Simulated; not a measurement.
# The substitutional impurity Y_Hf in HfO2 (P2_1/c) at charge −1, part 2 of 2

Wanted: the geometry of Y_Hf at charge −1 in HfO2 (P2_1/c), and the states that it brings. We take a cell of 96 host atoms with 1 Hf taken out and 1 Y put in.

Plane-wave PAW DFT, r2SCAN; relaxation and single points of a defect supercell at fixed charge in a uniform background.

So far: Set-up; Geometry, r2SCAN.

## Step 3: Levels and charges at this geometry

Level of this step: plane-wave PAW DFT, r2SCAN; single point of a charged defect supercell on the structure relaxed with r2SCAN; PAW set soft_1.

The relaxed structure is kept and the sampling changed to a 2×2×2 shifted mesh. This run also reports how far each state near the gap is spread.

The sampling is now a 2×2×2 shifted mesh.

File qm1.point/input.yaml:

```yaml
crystal:
  checkpoint: "../qm1.relax.run"
  host: checkpoint
total_charge: -1
basis:
  ecutwfc: 500
  xc_grid: 2
hamiltonian:
  xc: r2scan
  pseudopotentials: { kind: paw, paw: { folder: soft_1 } }
kpoints:
  mp_grid: { grid: [2, 2, 2], shift: [0.5, 0.5, 0.5] }
scf:
  occupations: { method: fermi_dirac, width: 0.01 }
  max_iter: 80
output:
  forces: true
  eigenvalues: true
  charged_corrections:
    epsilon: [[5.04, 0.0, 0.14], [0.0, 5.06, 0.0], [0.14, 0.0, 4.74]]
    static_epsilon: [[21.35, 0.0, 1.58], [0.0, 19.46, 0.0], [1.58, 0.0, 15.71]]
    defect_position: [0.638089, 0.520914, 0.604131]
  eigenstates: { localisation: true }
  populations: true
  band_densities: [{ bands: [v1, v1] }, { bands: [c1, c1] }]
  write_density: true
  write_potential: true
  volumetric_format: npy
  elf: true
checkpoint:
  read: "../qm1.relax.run"
  write: "../qm1.point.run"
  compress: false
  write_wavefunctions: false
  write_every: 100000
```

Started as:

```
> dft run input.yaml --threads 32 --pin off --max-ram 56524MiB --backend cuda --events-out ev --progress --plain --runs-dir out --max-vram 78GiB
```

Numbers of over 12 decimals in the logs are rounded to 6 here.

The log of the run:

```text
[...]
crystal.checkpoint: the structure is that of <dir>, a `relax` run, at its step 6: its result, under r2scan at a charge of -1 e; 96 atoms read, 0 with a starting moment; crystal.structure_sha256 for this input is
[...]
Crystal: 96 atoms, lattice volume = 1107.655 Å³
Basis set: ecut = 500 eV, 28081 PW (Γ), exchange–correlation on 150×160×160 points (8 copies of the dense FFT grid, shifted against one another)
Bands: 722, of which v1, the nominal top of the filled ones, is band 601 counted from 1 (600 counted from 0)
Symmetry: 1 space group operations
[...]
k-points: 4 of 8 (time reversal used)
[...]
iter 1 solved again at ethr=2.53e-8 eV; its pass at ethr=3.10e-3 eV (dr2=3.04e-4 eV) is discarded
[...]
SCF iter   4: F=-528179.649005 eV  HF=-528179.649005 eV  |F-HF|=1.08e-8  |Δ(HF+E_count)|=   4.54e-9  Δρ=1.73e-6  dr2=2.21e-8  dr2_τ=1.87e-9  ethr=8.32e-12  ⟨swp⟩=10.0  Hψ=27662  notcnv=0
SCF 1 converged in 4 iterations: F = -528179.649005 eV  dr2 = 2.21e-8
[...]
SCF converged after 4 iterations
Free energy (F): -528179.649005 eV
[...]
Internal energy: -528179.649005 eV  (E = F + TS)
E sigma→0 (E₀):  -528179.649005 eV
Fermi energy:    14.833106 eV
[...]
--- Löwdin populations: 96 sites ---
  site symbol       q [e]
     0     Hf     24.5124
     1     Hf     24.5129
  [... 19 atoms left out ...]
    21      O      6.6710
  [... 30 atoms left out ...]
    52      O      6.7097
  [... 14 atoms left out ...]
    67      O      6.7116
  [... 4 atoms left out ...]
    72     Hf     24.5151
  [... 10 atoms left out ...]
    83      O      6.6749
  [... 3 atoms left out ...]
    87      Y      9.8852
  [... 1 atom left out ...]
    89      O      6.7198
    90      O      6.7200
  [... 1 atom left out ...]
    92      O      6.6718
  [... 3 atoms left out ...]
  spilling = 0.002729 (of n_electrons = 1202.000000)
--- Band densities, each state counted as filled ---
  window                                       electrons  max residual (eV)  cut levels
  bands: [v1, v1]                               2.000000             4.8e-9           0
  bands: [c1, c1]                               2.000000             7.5e-5           0
```

Wall time 6.4 s (1 × NVIDIA GB200 with 32 threads of Arm Neoverse V2, shared host); peak memory 3.9 GiB; 68 s of CPU time.

Under r2SCAN at a 2×2×2 shifted mesh the largest force component on this structure is 0.01 eV/Å.

From eigenstates.tsv, first k-point; energies on the run's zero. The participation number counts the atoms that a state is spread over, of 96; bands count from 0.

```
spin  band  energy (eV)  occupation  participation  largest share on  share
both   595       12.080        2.00           41.4               O84   0.06
both   596       12.100        2.00           43.9               O83   0.04
both   597       12.193        2.00           40.0               O22   0.08
both   598       12.218        2.00           34.5               O93   0.06
both   599       12.380        2.00           26.6               O71   0.06
both   600       12.430        2.00           26.0               O84   0.07
both   601       17.300        0.00           58.3              Hf28   0.03
both   602       17.371        0.00           61.1              Hf16   0.04
both   603       17.505        0.00           64.4               Hf4   0.03
both   604       17.630        0.00           52.3              Hf52   0.04
both   605       17.667        0.00           53.9              Hf37   0.05
```

Under r2SCAN at the first k-point of a 2×2×2 shifted mesh, the highest filled state is spread over 26 of 96 atoms, and the lowest empty one, 4.87 eV above it, is spread over 58 of 96 atoms.

Löwdin populations of the atoms near the centre, and their excess over far atoms of the same element, which can also hold differences between inequivalent host sites (the log counts sites from 0):

```
atom  distance from the centre (Å)  electrons  excess
 Y88                          0.04      9.885       -
 O93                          2.15      6.672  -0.035
 O22                          2.18      6.671  -0.036
 O84                          2.25      6.675  -0.032
 O91                          2.27      6.720   0.013
 O68                          2.27      6.712   0.004
 O90                          2.33      6.720   0.013
 O53                          2.34      6.710   0.002
```

From the caveats of place-levels on the r2SCAN run of this state at a 2×2×2 shifted mesh, each cut to its opening words:

- charge −1: it parts from the run at its places by a charge that spreads by about 4.4 Å along one vector (1.8 Å or more is wide), by its potential at epsilon [[5.04, 0, [...]
- charge −1: its displacements don't fall off away from the defect: farther atoms stand 0.012 Å off the host's places

## Step 4: Summary of results

```yaml
charge: −1
total_moment: none, the run has no spin polarisation
energy_gained_in_the_first_finished_relaxation_of_this_state_as_set_up: 2.82 eV, from the randomly displaced start
largest_displacement_from_the_ideal_sites: 0.14 Å
neighbours_of_y88: O 2.16, O 2.17, O 2.24, O 2.28, O 2.30, O 2.32, O 2.34 Å
move_of_y88_off_its_site: 0.04 Å
highest_filled_state_at_the_first_k_point: spread over 26 of 96 atoms
lowest_empty_state_at_the_first_k_point: 4.87 eV above it, spread over 58 of 96 atoms
```

What this shows: At charge −1 the cell relaxes by 2.82 eV from its start (a figure that depends in part on that start) in its first finished relaxation; after the last one (r2SCAN) atoms stand up to 0.14 Å from the ideal sites; at the first k-point the highest filled state is spread over 26 of 96 atoms and the lowest empty one lies 4.87 eV above it. place-levels (r2SCAN) holds charge −1 at 0 μB, and puts (0/−1) at 0.04 eV above the valence top, with a gap of 4.60 eV. The energy fell by 2.819 eV from the randomly displaced start; against the sites as typed, O22 ends farthest off, by 0.14 Å, once the mean shift is taken out. Against a neutral run at the same places, place-levels reads the difference in charge as wide (4.44 Å where it is widest against the cell, wide from 1.81 Å); the carrier so read can be that of either run. Limits: r2SCAN makes the gap too small and tends to spread out bound carriers; spin–orbit coupling, which can matter with heavy atoms, is left out.

[Logs are printed without paths, hosts, clocks, repeated set-up lines and the standing remarks that a program may print on its own settings, such as how far it seeks lower states.]

[Hosts, paths, dates, database ids (printed as entryN), source tags and the programs' standing remarks are cut or masked in the printed files.]

[A defect's name tells the site on which it was built; relaxed atoms can leave that site.]

[For some hosts the program warned that the k-mesh of the response run may be too coarse for force constants and the static dielectric constant; such warnings are not shown here.]
